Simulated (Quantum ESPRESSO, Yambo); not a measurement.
Diamond (Fd-3m, 2 atoms a cell), treated twice.

The structure is cubic, space group Fd-3m (No. 227). Conventional cell: a = 3.567 Å, b = 3.567 Å, c = 3.567 Å, α = 90.00°, β = 90.00°, γ = 90.00°. Nearest to C lie 4 C at 1.54 Å.

```
C
1.0
     0.00000    1.78337    1.78337
     1.78337    0.00000    1.78337
     1.78337    1.78337    0.00000
C
2
Direct
  0.00000 0.00000 0.00000
  0.25000 0.25000 0.25000
```

The cell and positions come from the Crystallography Open Database and are kept as given unless a step says otherwise.

The first (Yambo, G0W0 on PBE, norm-conserving files, 6×6×6 mesh, 29 bands, screening to 129.3 eV, Godby-Needs plasmon pole) moved the gap on the mesh from 4.21 eV to 5.46 eV.

Question: What gap does the second give (Yambo, evGW0 on PBE, norm-conserving files, 6×6×6 mesh, 29 bands, screening to 129.3 eV, Godby-Needs plasmon pole, carried to self-consistency)?

5.61 eV, that is +0.15 eV from the first. Updating the levels in G widens the gap a little.

The 6×6×6 mesh is coarse for this cell, which bears on the long-range parts of exchange and screening.

Wall times in the study that this comes from, which may hold more runs than are used here (PBE, C, 2 atoms, cutoff 74 Ry), all on 4 MPI ranks of Arm Neoverse V1, shared host:

| program | run | k-mesh | bands | wall time |
| --- | --- | --- | --- | --- |
| Quantum ESPRESSO's pw.x | SCF | 10×10×10 | – | 2.1 s |
| Quantum ESPRESSO's pw.x | states at fixed density | 6×6×6 | 29 | 1.2 s |

Each time is that of one step. Some steps read the files of earlier runs, which need not all be listed here.

[Paths, hosts, dates, memory and timing lines, banners, echoed tables and standing remarks are left out of the program output.]

[Logs are printed without paths, hosts, clocks, repeated set-up lines and the standing remarks that a program may print on its own settings, such as how far it seeks lower states.]

[Runs of the session that timed out or met a known fault of the program may be left out.]

[Hosts, paths, dates, database ids (printed as entryN), source tags and the programs' standing remarks are cut or masked in the printed files.]

[This study's Quantum ESPRESSO runs used version 7.5.]
